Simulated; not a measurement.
## V_C-H in SiC (F-43m), charge +2

One charge state (+2) of a complex in SiC (F-43m), run in a cell of 54 host atoms with 1 C taken out and 1 H put in.

Calculated with an electronic-structure code; plane-wave PAW DFT, r2SCAN; relaxation and single points of a defect supercell at fixed charge in a uniform background.

## 1. Starting point

The cell holds 54 atoms: 27 Si, 26 C and 1 H. Cell: a = 9.242 Å, b = 9.242 Å, c = 9.242 Å, α = 60.0°, β = 60.0°, γ = 60.0°. It derives from SiC (space group F-43m). Nearest the centre at fractional (0.417, 0.417, 0.417): H54 at 0.19 Å, Si28 at 1.89 Å, Si32 at 1.89 Å, Si44 at 1.89 Å, Si27 at 1.89 Å, C45 at 3.08 Å, C33 at 3.08 Å, C16 at 3.08 Å. The cell carries charge +2.

Structure file:

```xyz
54
Lattice="0.0000 6.5349 6.5349 6.5349 0.0000 6.5349 6.5349 6.5349 0.0000" Properties=species:S:1:pos:R:3 pbc="T T T"
Si    0.0000    0.0000    0.0000
C     1.0891    1.0891    1.0891
Si    2.1783    2.1783    0.0000
C     3.2674    3.2674    1.0891
Si    4.3566    4.3566    0.0000
C     5.4457    5.4457    1.0891
Si    2.1783    0.0000    2.1783
C     3.2674    1.0891    3.2674
Si    4.3566    2.1783    2.1783
C     5.4457    3.2674    3.2674
Si    6.5349    4.3566    2.1783
C     7.6240    5.4457    3.2674
Si    4.3566    0.0000    4.3566
C     5.4457    1.0891    5.4457
Si    6.5349    2.1783    4.3566
C     7.6240    3.2674    5.4457
Si    8.7132    4.3566    4.3566
C     9.8023    5.4457    5.4457
Si    0.0000    2.1783    2.1783
C     1.0891    3.2674    3.2674
Si    2.1783    4.3566    2.1783
C     3.2674    5.4457    3.2674
Si    4.3566    6.5349    2.1783
C     5.4457    7.6240    3.2674
Si    2.1783    2.1783    4.3566
C     3.2674    3.2674    5.4457
Si    4.3566    4.3566    4.3566
Si    6.5349    6.5349    4.3566
C     7.6240    7.6240    5.4457
Si    4.3566    2.1783    6.5349
C     5.4457    3.2674    7.6240
Si    6.5349    4.3566    6.5349
C     7.6240    5.4457    7.6240
Si    8.7132    6.5349    6.5349
C     9.8023    7.6240    7.6240
Si    0.0000    4.3566    4.3566
C     1.0891    5.4457    5.4457
Si    2.1783    6.5349    4.3566
C     3.2674    7.6240    5.4457
Si    4.3566    8.7132    4.3566
C     5.4457    9.8023    5.4457
Si    2.1783    4.3566    6.5349
C     3.2674    5.4457    7.6240
Si    4.3566    6.5349    6.5349
C     5.4457    7.6240    7.6240
Si    6.5349    8.7132    6.5349
C     7.6240    9.8023    7.6240
Si    4.3566    4.3566    8.7132
C     5.4457    5.4457    9.8023
Si    6.5349    6.5349    8.7132
C     7.6240    7.6240    9.8023
Si    8.7132    8.7132    8.7132
C     9.8023    9.8023    9.8023
H     5.5542    5.5542    5.3373
```

The host's dielectric constants go in as inputs: 7.06 for the electrons alone, 10.43 with the ions, computed on the host (DFPT, PBEsol, on the r2SCAN cell), and a cell off the functional's own equilibrium shifts the ionic part.

The cell's shortest repeat is 9.2 Å.

The run is spin-polarised, with the moment locked to 1 μB.

## 2. Relaxation, r2SCAN

Each atom starts 0.05 Å or so off its site in a random direction: a symmetric start keeps its symmetry, and would miss off-centre moves and Jahn–Teller distortions. Forces are taken on a 2×2×2 shifted mesh. The cell holds 2 electrons fewer than the neutral one, with a uniform background that keeps it neutral on the whole. The electron count is odd, so at least one spin is unpaired; this run locks the moment at 1 μB.

Input file qp2_M1.relax/input.yaml:

```yaml
crystal:
  lattice:
    - [0.0, 2.17829624, 2.17829624]
    - [2.17829624, 0.0, 2.17829624]
    - [2.17829624, 2.17829624, 0.0]
  atoms:
    - { symbol: Si, position: [0.0, 0.0, 0.0] }
    - { symbol: C, position: [0.25, 0.25, 0.25] }
  supercell: [3, 3, 3]
  defects:
    - { vacancy: 27 }
    - { interstitial: { symbol: H, position: [0.408371, 0.408371, 0.441553] } }
total_charge: 2
basis:
  ecutwfc: 500
  xc_grid: 2
hamiltonian:
  xc: r2scan
  pseudopotentials: { kind: paw, paw: { folder: soft_1 } }
kpoints:
  mp_grid: { grid: [2, 2, 2], shift: [0.5, 0.5, 0.5] }
magnetization:
  spin_polarized: true
  initial_magnetization: 1
  spin_locking: { lock_magnetization: hard }
scf:
  occupations: { method: fixed }
  max_iter: 100
output:
  forces: true
  charged_corrections:
    epsilon: 7.06
    static_epsilon: 10.43
    defect_position: [0.416667, 0.416667, 0.416667]
relax:
  f_tol: 0.02
  max_steps: 80
  random_displacement: { amplitude: 0.05, seed: 640 }
checkpoint:
  write: "../qp2_M1.relax.run"
  compress: false
  write_wavefunctions: true
  write_every: 100000
```

Run with:

```bash
dft run input.yaml --threads 4 --pin off --max-ram 7536MiB --backend cpu --events-out ev --progress --plain --runs-dir out
```

Numbers of over 12 decimals in the logs are rounded to 6 here.

Output:

```text
[... repeated set-up lines and file paths are left out, and long positions are rounded to six places ...]
Warning: This run holds its total moment fixed (magnetization.spin_locking.lock_magnetization: hard) and mixes its density by anderson or broyden (scf.mixing.algorithm, typed or taken by auto). [...]
Engine: dft, aarch64-unknown-linux-gnu
Pseudopotentials: kind: paw
Pseudopotential: Si, paw, valence charge 4, recommended cutoff 500 eV (meta_gga), soft_1/Si.paw
Pseudopotential: C, paw, valence charge 4, recommended cutoff 500 eV (meta_gga), soft_1/C.paw
Pseudopotential: H, paw, valence charge 1, recommended cutoff 500 eV (meta_gga), soft_1/H.paw
Functional definition: r2SCAN
  parameter k0 = 0.174
  parameter k1 = 0.065
  parameter a1 = 4.9479
  exchange = r2scan_x(k0 = k0, k1 = k1, a1 = a1)
  correlation = r2scan_c
Crystal: 54 atoms, lattice volume = 558.142 Å³
Basis set: ecut = 500 eV, 14163 PW (Γ), exchange–correlation on 144×144×144 points (8 copies of the dense FFT grid, shifted against one another)
Bands: 160, of which v1, the nominal top of the filled ones, is band 106 counted from 1 (105 counted from 0)
Symmetry: 1 space group operations
k-points: 4 of 8 (time reversal used)
Non-local potential: Si, projectors of the file, l = 0: 2, l = 1: 2, l = 2: 1
Non-local potential: C, projectors of the file, l = 0: 2, l = 1: 2, l = 2: 1
Non-local potential: H, projectors of the file, l = 0: 2, l = 1: 1
PAW form: soft (Blöchl's): semilocal exchange-correlation on the pseudo side does not see the compensation charge
PAW frozen core: Si, regenerated for the run's functional (the file was generated under x = pbe(κ = 0.804, μ = 0.219515), c = pbe(β = 0.066725))
PAW frozen core: C, regenerated for the run's functional (the file was generated under x = pbe(κ = 0.804, μ = 0.219515), c = pbe(β = 0.066725))
PAW one-centre angular grid: Si, 302 points (default); XC on 160 Gauss nodes
PAW one-centre angular grid: C, 302 points (default); XC on 219 of its mesh's 2255 points in the sphere
PAW one-centre angular grid: H, 302 points (default); XC on 160 Gauss nodes
Initial density: superposition of atomic densities (chi_scale 0.1, normalization cell)
Starting moments: Σ|m| = 1 μB on 54 of 54 sites
Initial wavefunctions: pseudopotential atomic-orbital guess
Functional: x = r2scan, c = r2scan; τ floored in thin density (d = 2e-4 eV/Å³)
SCF iter   1: F=—  HF=-23885.186063 eV  |F-HF|=—  |Δ(HF+E_count)|=         —  Δρ=7.49e-2 (↑7.36e-2 ↓7.49e-2)  dr2=1.64e2  dr2_τ=3.78e0  dr2_m=2.69e-2  M=1.000 μB ∫|m|=1.001 μB  β_m=1.20  ethr=3.10e-3  ⟨swp⟩=4.1  Hψ=4466  notcnv=0  defer=415
preconditioner: auto → Resta (q_TF=auto, 2.320 Å⁻¹)  ε∞=3.8  [insulator: Δε(μ)=0.024 eV  Ē_g=13.592 eV  n_scr=112 (ndim 8)  ℏωp=22.8 eV  f_vac=0.000  ε∞_Penn≈3.8]
spin=Collinear: Resta preconditioning applied to the charge; magnetization (m = ρ↑ − ρ↓) channel mixes plain (no charge-response kernel on spin).
SCF iter   2: F=—  HF=-23852.659880 eV  |F-HF|=—  |Δ(HF+E_count)|=    3.25e1  Δρ=4.25e-2 (↑4.24e-2 ↓4.25e-2)  dr2=5.18e1  dr2_τ=2.18e-1  dr2_m=9.75e-4  M=1.000 μB ∫|m|=1.053 μB  β_m=1.20  ethr=3.10e-3  ⟨swp⟩=3.0  Hψ=2245  notcnv=0  defer=416  κ⁻¹=1.0e0(r=1)
SCF iter   3: F=—  HF=-23842.724034 eV  |F-HF|=—  |Δ(HF+E_count)|=    9.94e0  Δρ=1.59e-2 (↑1.58e-2 ↓1.59e-2)  dr2=3.89e0  dr2_τ=1.81e-2  dr2_m=3.23e-4  M=1.000 μB ∫|m|=1.153 μB  β_m=1.20  ethr=3.10e-3  ⟨swp⟩=3.1  Hψ=2238  notcnv=0  defer=416  κ⁻¹=5.5e-2(r=2)
SCF iter   4: F=—  HF=-23843.080357 eV  |F-HF|=—  |Δ(HF+E_count)|=   3.56e-1  Δρ=1.08e-2 (↑1.08e-2 ↓1.08e-2)  dr2=1.61e0  dr2_τ=7.76e-3  dr2_m=1.16e-4  M=1.000 μB ∫|m|=1.194 μB  β_m=1.20  ethr=1.84e-3  ⟨swp⟩=2.1  Hψ=1205  notcnv=0  defer=414  κ⁻¹=3.5e-3(r=3)
SCF iter   5: F=—  HF=-23843.333132 eV  |F-HF|=—  |Δ(HF+E_count)|=   2.53e-1  Δρ=1.34e-3 (↑1.33e-3 ↓1.34e-3)  dr2=5.80e-2  dr2_τ=3.15e-4  dr2_m=3.30e-4  M=1.000 μB ∫|m|=1.215 μB  β_m=1.20  ethr=7.62e-4  ⟨swp⟩=2.6  Hψ=1510  notcnv=0  defer=420  κ⁻¹=8.4e-5(r=4)
SCF iter   6: F=—  HF=-23843.331696 eV  |F-HF|=—  |Δ(HF+E_count)|=   1.44e-3  Δρ=1.01e-3 (↑9.73e-4 ↓1.01e-3)  dr2=1.99e-2  dr2_τ=1.06e-4  dr2_m=1.75e-5  M=1.000 μB ∫|m|=1.192 μB  β_m=1.20  ethr=2.75e-5  ⟨swp⟩=2.5  Hψ=1551  notcnv=0  defer=420  κ⁻¹=8.4e-5(r=5)
SCF iter   7: F=—  HF=-23843.334448 eV  |F-HF|=—  |Δ(HF+E_count)|=   2.75e-3  Δρ=4.01e-4 (↑4.01e-4 ↓3.55e-4)  dr2=1.92e-3  dr2_τ=1.34e-5  dr2_m=2.52e-5  M=1.000 μB ∫|m|=1.181 μB  β_m=1.20  ethr=9.41e-6  ⟨swp⟩=3.0  Hψ=1558  notcnv=0  defer=420  κ⁻¹=5.0e-6(r=6)
SCF iter   8: F=—  HF=-23843.334903 eV  |F-HF|=—  |Δ(HF+E_count)|=   4.56e-4  Δρ=1.87e-4 (↑1.75e-4 ↓1.87e-4)  dr2=6.23e-4  dr2_τ=2.45e-6  dr2_m=4.60e-6  M=1.000 μB ∫|m|=1.188 μB  β_m=1.20  ethr=9.10e-7  ⟨swp⟩=2.0  Hψ=1937  notcnv=0  defer=420  κ⁻¹=1.9e-6(r=7)
SCF iter   9: F=—  HF=-23843.335091 eV  |F-HF|=—  |Δ(HF+E_count)|=   1.87e-4  Δρ=5.27e-5 (↑5.27e-5 ↓5.15e-5)  dr2=4.55e-5  dr2_τ=2.41e-7  dr2_m=2.37e-6  M=1.000 μB ∫|m|=1.189 μB  β_m=1.20  ethr=2.95e-7  ⟨swp⟩=2.4  Hψ=1686  notcnv=0  defer=420  κ⁻¹=4.4e-7(r=8)
SCF iter  10: F=—  HF=-23843.335113 eV  |F-HF|=—  |Δ(HF+E_count)|=   2.26e-5  Δρ=2.15e-5 (↑2.12e-5 ↓2.15e-5)  dr2=8.38e-6  dr2_τ=4.51e-8  dr2_m=1.45e-7  M=1.000 μB ∫|m|=1.187 μB  β_m=1.20  ethr=4.74e-9  ⟨swp⟩=4.9  Hψ=3823  notcnv=0  κ⁻¹=2.1e-7(r=8)
SCF iter  11: F=—  HF=-23843.335113 eV  |F-HF|=—  |Δ(HF+E_count)|=   1.63e-7  Δρ=1.20e-5 (↑1.09e-5 ↓1.20e-5)  dr2=2.05e-6  dr2_τ=1.17e-8  dr2_m=8.75e-8  M=1.000 μB ∫|m|=1.186 μB  β_m=1.20  ethr=3.97e-9  ⟨swp⟩=4.0  Hψ=3109  notcnv=0  κ⁻¹=5.1e-7(r=8)
SCF iter  12: F=-23843.335114 eV  HF=-23843.335114 eV  |F-HF|=7.75e-8  |Δ(HF+E_count)|=   5.85e-7  Δρ=5.16e-6 (↑5.16e-6 ↓4.80e-6)  dr2=4.70e-7  dr2_τ=3.00e-9  dr2_m=5.19e-9  M=1.000 μB ∫|m|=1.187 μB  ethr=9.73e-10  ⟨swp⟩=4.0  Hψ=3007  notcnv=0
SCF 1 converged in 12 iterations: F = -23843.335114 eV  dr2 = 4.70e-7
  greatest PAW one-centre occupation: 0.670 electrons in one spin orbital (limit 2), on the C atom at site 30 (counted from 0), in its partial waves of l = 0
relax step   1: F+E_penalty+E_count = -23843.33511414 eV  Δ(F+E_penalty+E_count) = +0.000e0 eV  max|allowed force component| = 2.607e0 eV/Å  Δτ_max = 0.0000 Å  (12 SCF iters, dr2 threshold 1.00e-5 eV, accepted)
[... the SCF cycles and remarks between the steps are left out from here to the last step ...]
relax step   2: F+E_penalty+E_count = -23845.84593386 eV  Δ(F+E_penalty+E_count) = -2.511e0 eV  max|allowed force component| = 1.471e0 eV/Å  Δτ_max = 0.1977 Å  (10 SCF iters, dr2 threshold 1.00e-4 eV, accepted)
[...]
SCF iter   5: F=—  HF=-23846.554430 eV  |F-HF|=—  |Δ(HF+E_count)|=   1.51e-4  Δρ=2.78e-5 (↑2.78e-5 ↓2.67e-5)  dr2=2.11e-5  dr2_τ=5.91e-8  dr2_m=5.25e-7  M=1.000 μB ∫|m|=1.125 μB  β_m=1.20  ethr=4.36e-8  ⟨swp⟩=2.6  Hψ=1802  notcnv=0  defer=394  κ⁻¹=1.9e-3(r=4)
SCF iter   6: F=—  HF=-23846.554433 eV  |F-HF|=—  |Δ(HF+E_count)|=   2.48e-6  Δρ=1.38e-5 (↑1.37e-5 ↓1.38e-5)  dr2=4.48e-6  dr2_τ=1.78e-8  dr2_m=7.98e-8  M=1.000 μB ∫|m|=1.125 μB  β_m=1.20  ethr=1.00e-8  ⟨swp⟩=2.0  Hψ=1606  notcnv=0  defer=397  κ⁻¹=8.4e-4(r=5)
SCF iter   7: F=—  HF=-23846.554434 eV  |F-HF|=—  |Δ(HF+E_count)|=   1.05e-6  Δρ=6.89e-6 (↑6.54e-6 ↓6.89e-6)  dr2=6.48e-7  dr2_τ=4.90e-9  dr2_m=5.31e-8  M=1.000 μB ∫|m|=1.125 μB  β_m=1.20  ethr=2.12e-9  ⟨swp⟩=2.0  Hψ=1527  notcnv=0  defer=397  κ⁻¹=2.1e-4(r=6)
SCF iter   8: F=—  HF=-23846.554434 eV  |F-HF|=—  |Δ(HF+E_count)|=   6.01e-7  Δρ=4.10e-6 (↑4.10e-6 ↓3.90e-6)  dr2=2.42e-7  dr2_τ=1.93e-9  dr2_m=7.19e-9  M=1.000 μB ∫|m|=1.125 μB  β_m=1.20  ethr=3.07e-10  ⟨swp⟩=2.6  Hψ=1738  notcnv=0  defer=397  κ⁻¹=4.3e-5(r=7)
SCF iter   9: F=—  HF=-23846.554434 eV  |F-HF|=—  |Δ(HF+E_count)|=   1.69e-7  Δρ=2.03e-6 (↑1.85e-6 ↓2.03e-6)  dr2=5.43e-8  dr2_τ=4.67e-10  dr2_m=1.05e-9  M=1.000 μB ∫|m|=1.125 μB  β_m=1.20  ethr=4.74e-11  ⟨swp⟩=5.0  Hψ=3999  notcnv=0  κ⁻¹=1.1e-5(r=8)
SCF iter  10: F=—  HF=-23846.554434 eV  |F-HF|=—  |Δ(HF+E_count)|=   5.45e-8  Δρ=8.71e-7 (↑8.71e-7 ↓8.03e-7)  dr2=9.38e-9  dr2_τ=7.60e-11  dr2_m=4.07e-10  M=1.000 μB ∫|m|=1.125 μB  β_m=1.20  ethr=2.57e-11  ⟨swp⟩=4.0  Hψ=3456  notcnv=0  κ⁻¹=4.7e-6(r=8)
SCF iter  11: F=-23846.554434 eV  HF=-23846.554434 eV  |F-HF|=8.62e-10  |Δ(HF+E_count)|=   1.08e-8  Δρ=3.65e-7 (↑3.65e-7 ↓3.49e-7)  dr2=2.11e-9  dr2_τ=1.09e-11  dr2_m=3.81e-11  M=1.000 μB ∫|m|=1.125 μB  ethr=4.44e-12  ⟨swp⟩=3.6  Hψ=2876  notcnv=0
SCF 9 converged in 11 iterations: F = -23846.554434 eV  dr2 = 2.11e-9
relax step   9: F+E_penalty+E_count = -23846.55443441 eV  Δ(F+E_penalty+E_count) = -5.734e-4 eV  max|allowed force component| = 1.683e-2 eV/Å  Δτ_max = 0.0423 Å  (11 SCF iters, accepted)
NSCF: frozen V_eff on 4 k-points
the band table was solved once a step of the walk had ended and its energy, with any forces and stress, was formed, with the checks that follow a solve (7670 applications of the Hamiltonian). They found nothing against the state; [...]
iter 1 solved again at ethr=1.01e-12 eV; its pass at ethr=3.10e-3 eV (dr2=2.12e-9 eV) is discarded
SCF iter   1: F=—  HF=-23846.554434 eV  |F-HF|=—  |Δ(HF+E_count)|=         —  Δρ=3.66e-7 (↑3.66e-7 ↓3.49e-7)  dr2=2.11e-9  dr2_τ=1.09e-11  dr2_m=3.87e-11  M=1.000 μB ∫|m|=1.125 μB  β_m=1.20  ethr=1.01e-12  ⟨swp⟩=2.0  Hψ=4330  notcnv=0
SCF iter   2: F=-23846.554434 eV  HF=-23846.554434 eV  |F-HF|=6.04e-10  |Δ(HF+E_count)|=  5.53e-10  Δρ=2.64e-7 (↑2.64e-7 ↓2.60e-7)  dr2=1.17e-9  dr2_τ=5.56e-12  dr2_m=3.08e-12  M=1.000 μB ∫|m|=1.125 μB  ethr=1.00e-12  ⟨swp⟩=2.0  Hψ=2126  notcnv=0
SCF 10 converged in 2 iterations: F = -23846.554434 eV  dr2 = 1.17e-9
NSCF: frozen V_eff on 4 k-points
the band table was solved once a step of the walk had ended and its energy, with any forces and stress, was formed, with the checks that follow a solve (4811 applications of the Hamiltonian). They found nothing against the state; [...]
SCF converged after 2 iterations
Stability not checked: this state was not tested for a lower state beside it, because the mixer in use, unlike msr1, does not test its closes by its own steps (another_mixer; see scf.mixing.algorithm and scf.lower_state_search)
Magnetization: 1.0000 μB (106.0000 up, 105.0000 down)
Absolute magnetization: 1.1283 μB (∫|ρ↑−ρ↓|, with the PAW one-centre terms)
Spin contamination: 0.0106 ħ² per cell (⟨S²⟩ above its minimum at these occupations)
Per-site moments (μB) at R_I (Å): [(0.000167072, 0.776505), (0.000234786, 0.773672), (0.00391687, 0.773672), [... 51 left out ...]
Free energy (F): -23846.554434 eV
Harris-Foulkes:  -23846.554434 eV  (|F-HF|=6.04e-10)
Internal energy: -23846.554434 eV  (E = F + TS)
E sigma→0 (E₀):  -23846.554434 eV
Fermi energy:    10.508857 (↑ 10.508857, ↓ 9.023899) eV
--- Per-component energies (eV) ---
  E_band       = 640.243350
  E_kinetic    = 3502.327794
  E_local      = -2655.493765  (includes V_loc(G=0)·N_el)
  E_nonlocal   = 1161.230897
  E_hartree    = 915.351939
  E_xc         = -2678.594850
  E_vxc        = -3097.788681  (∫ρ·V_xc dr)
  E_paw        = -16635.194023  (= ΣΔE_a)
  E_vpaw       = -244.511008  (= ΣTr[D̂ρ^β])
  E_aug_tail   = 0.000313  (compensation charges beyond the density's cutoff)
  E_vtau       = 143.773917  (kinetic-family band-sum trace: ∫τ·v_τ [+ j·A + Jᵃ·Aᵃ] dr)
  E_ewald      = -7453.474924
  E_core_change = -2.707815  (= ΣΔE_core)
  E_smearing   = -0.000000  (= −TS)
  E_closure    = 0.000000  (closes the sum)
  E_deformation_potential = 35.828981  (in the stress; not in F)
  Σ components = -23846.554434   (vs F -23846.554434, Δ=0.00e0)
--- Forces (eV/Å), atoms counted from 1 ---
  atom   1  Si     0.00271276     0.00281565     0.00535384
  atom   2  C     -0.00016799     0.00046900    -0.00086699
  [... 9 atoms left out ...]
  atom  12  C      0.00412628     0.00100609    -0.00434795
  [... 3 atoms left out ...]
  atom  16  C      0.00773548    -0.01128677     0.00851611
  [... 10 atoms left out ...]
  atom  27  Si     0.00157442     0.00113554     0.00672669
  atom  28  Si    -0.00573683     0.00448638     0.01678851
  atom  29  C      0.00573251     0.00477811    -0.00194411
  [... 2 atoms left out ...]
  atom  32  Si     0.00073379    -0.00956361    -0.01523342
  atom  33  C     -0.00283898     0.00935998     0.00017367
  [... 10 atoms left out ...]
  atom  44  Si    -0.00757555     0.00276175    -0.01378815
  atom  45  C      0.00306417     0.00314267     0.00058196
  [... 8 atoms left out ...]
  atom  54  H      0.00835017     0.00917565     0.00275839
  max |Σ_I F_I| component: 2.17e-3 eV/Å
--- Charged-cell corrections in eV (Makov–Payne, q = +2.000 e, ε = 10.430) ---
  F (periodic)     = -23846.554434  (uncorrected; the corrections below are reported, never added to it)
  E_corr1          = +0.968625  (monopole, q²α_M/2εL)
  F Makov-Payne    = -23845.585810  (F + E_corr1; no measured alignment; for a localised charge, not one spread in a band: unchecked)
  no potential alignment in this run, which stands beside a crystal: run the host's input off dft write-host-input, and read the two finished runs by dft place-levels (neither reads a slab, a wire or a sheet, whose cell leaves a vacuum)
--- Band table (eV; the first three rows and the last of 8) ---
  k-point 0 ↑: bands = ["-6.7822", "-5.7116", "-5.1056", "-5.0759", [... 152 left out ...] "17.7654", "17.8893", "17.8939", "18.0678"]
  k-point 1 ↑: bands = ["-6.4269", "-6.0457", "-5.6873", "-5.4155", [... 152 left out ...] "17.8219", "17.8755", "18.0037", "18.0147"]
  [... further k-points left out ...]
--- Relaxed structure (9 steps of the walk, 9 accepted, 0 SCFs on fresh bases) ---
  F+E_penalty+E_count = -23846.55443441 eV   max|allowed force component| = 1.683e-2 eV/Å
  atoms:
    - { symbol: Si, position: [0.000215, -4.694841852020681e-5, -0.001303] }
    - { symbol: C, position: [0.083289, 0.083024, 0.083301] }
    [... 9 atoms left out ...]
    - { symbol: C, position: [0.081540, 0.417140, 0.751027] }
    [... 3 atoms left out ...]
    - { symbol: C, position: [0.083607, 0.747645, 0.417010] }
    [... 10 atoms left out ...]
    - { symbol: Si, position: [0.326985, 0.326662, 0.319206] }
    - { symbol: Si, position: [0.326698, 0.326713, 0.688952] }
    - { symbol: C, position: [0.417434, 0.417213, 0.752258] }
    [... 2 atoms left out ...]
    - { symbol: Si, position: [0.325675, 0.693769, 0.320461] }
    - { symbol: C, position: [0.418043, 0.747104, 0.417035] }
    [... 10 atoms left out ...]
    - { symbol: Si, position: [0.694000, 0.325418, 0.320372] }
    - { symbol: C, position: [0.747292, 0.417811, 0.417019] }
    [... 8 atoms left out ...]
    - { symbol: H, position: [0.398449, 0.399188, 0.482494] }
```

The job ended after 9.4 min (4 threads of Arm Neoverse V1, shared host; peak memory 3.2 GiB; 37 min of CPU time).

The steps of the relaxation:

| step | energy less that of the first step (eV) | largest force component (eV/Å) |
| --- | --- | --- |
| 1 | 0.0000 | 2.6066 |
| 2 | -2.5108 | 1.4710 |
| 3 | -3.1320 | 0.2838 |
| 4 | -3.1691 | 0.2708 |
| 5 | -3.1921 | 0.3289 |
| 6 | -3.2149 | 0.1019 |
| 7 | -3.2182 | 0.0523 |
| 8 | -3.2187 | 0.0323 |
| 9 | -3.2193 | 0.0168 |

The atoms that moved most (Å, from the sites as typed, ahead of the random displacement, the mean shift of all atoms taken out):

| atom | dx | dy | dz | length |
| --- | --- | --- | --- | --- |
| H54 | 0.209 | 0.203 | -0.127 | 0.318 |
| Si27 | -0.134 | -0.133 | -0.087 | 0.208 |
| Si44 | -0.135 | 0.094 | 0.125 | 0.206 |
| Si32 | 0.095 | -0.134 | 0.125 | 0.206 |
| Si28 | 0.104 | 0.103 | -0.089 | 0.171 |
| C26 | -0.015 | -0.015 | 0.027 | 0.034 |
| Si42 | -0.030 | -0.008 | 0.005 | 0.032 |
| Si30 | -0.008 | -0.030 | 0.005 | 0.031 |

The largest force component ends at 0.0168 eV/Å, within the tolerance of 0.02 eV/Å. The energy fell by 3.22 eV, counted from the randomly displaced start.

Neighbours of the ideal centre at the end:

| atom | distance (Å) |
| --- | --- |
| H54 | 0.501 |
| Si28 | 2.055 |
| Si32 | 2.091 |
| Si27 | 2.092 |
| Si44 | 2.093 |
| C33 | 3.062 |
| C45 | 3.062 |
| C10 | 3.067 |
| C16 | 3.068 |
| C22 | 3.069 |
| C39 | 3.072 |
| C24 | 3.093 |
| C12 | 3.094 |
| C31 | 3.095 |
| C43 | 3.097 |
| C26 | 3.104 |

Neighbours of the added atoms: H54: Si28 1.56, Si32 2.28, Si44 2.29 Å.

[end of part 1 of 2]

[Logs are printed without paths, hosts, clocks, repeated set-up lines and the standing remarks that a program may print on its own settings, such as how far it seeks lower states.]

[Hosts, paths, dates, database ids (printed as entryN), source tags and the programs' standing remarks are cut or masked in the printed files.]

[A defect's name tells the site on which it was built; relaxed atoms can leave that site.]

[For some hosts the program warned that the k-mesh of the response run may be too coarse for force constants and the static dielectric constant; such warnings are not shown here.]
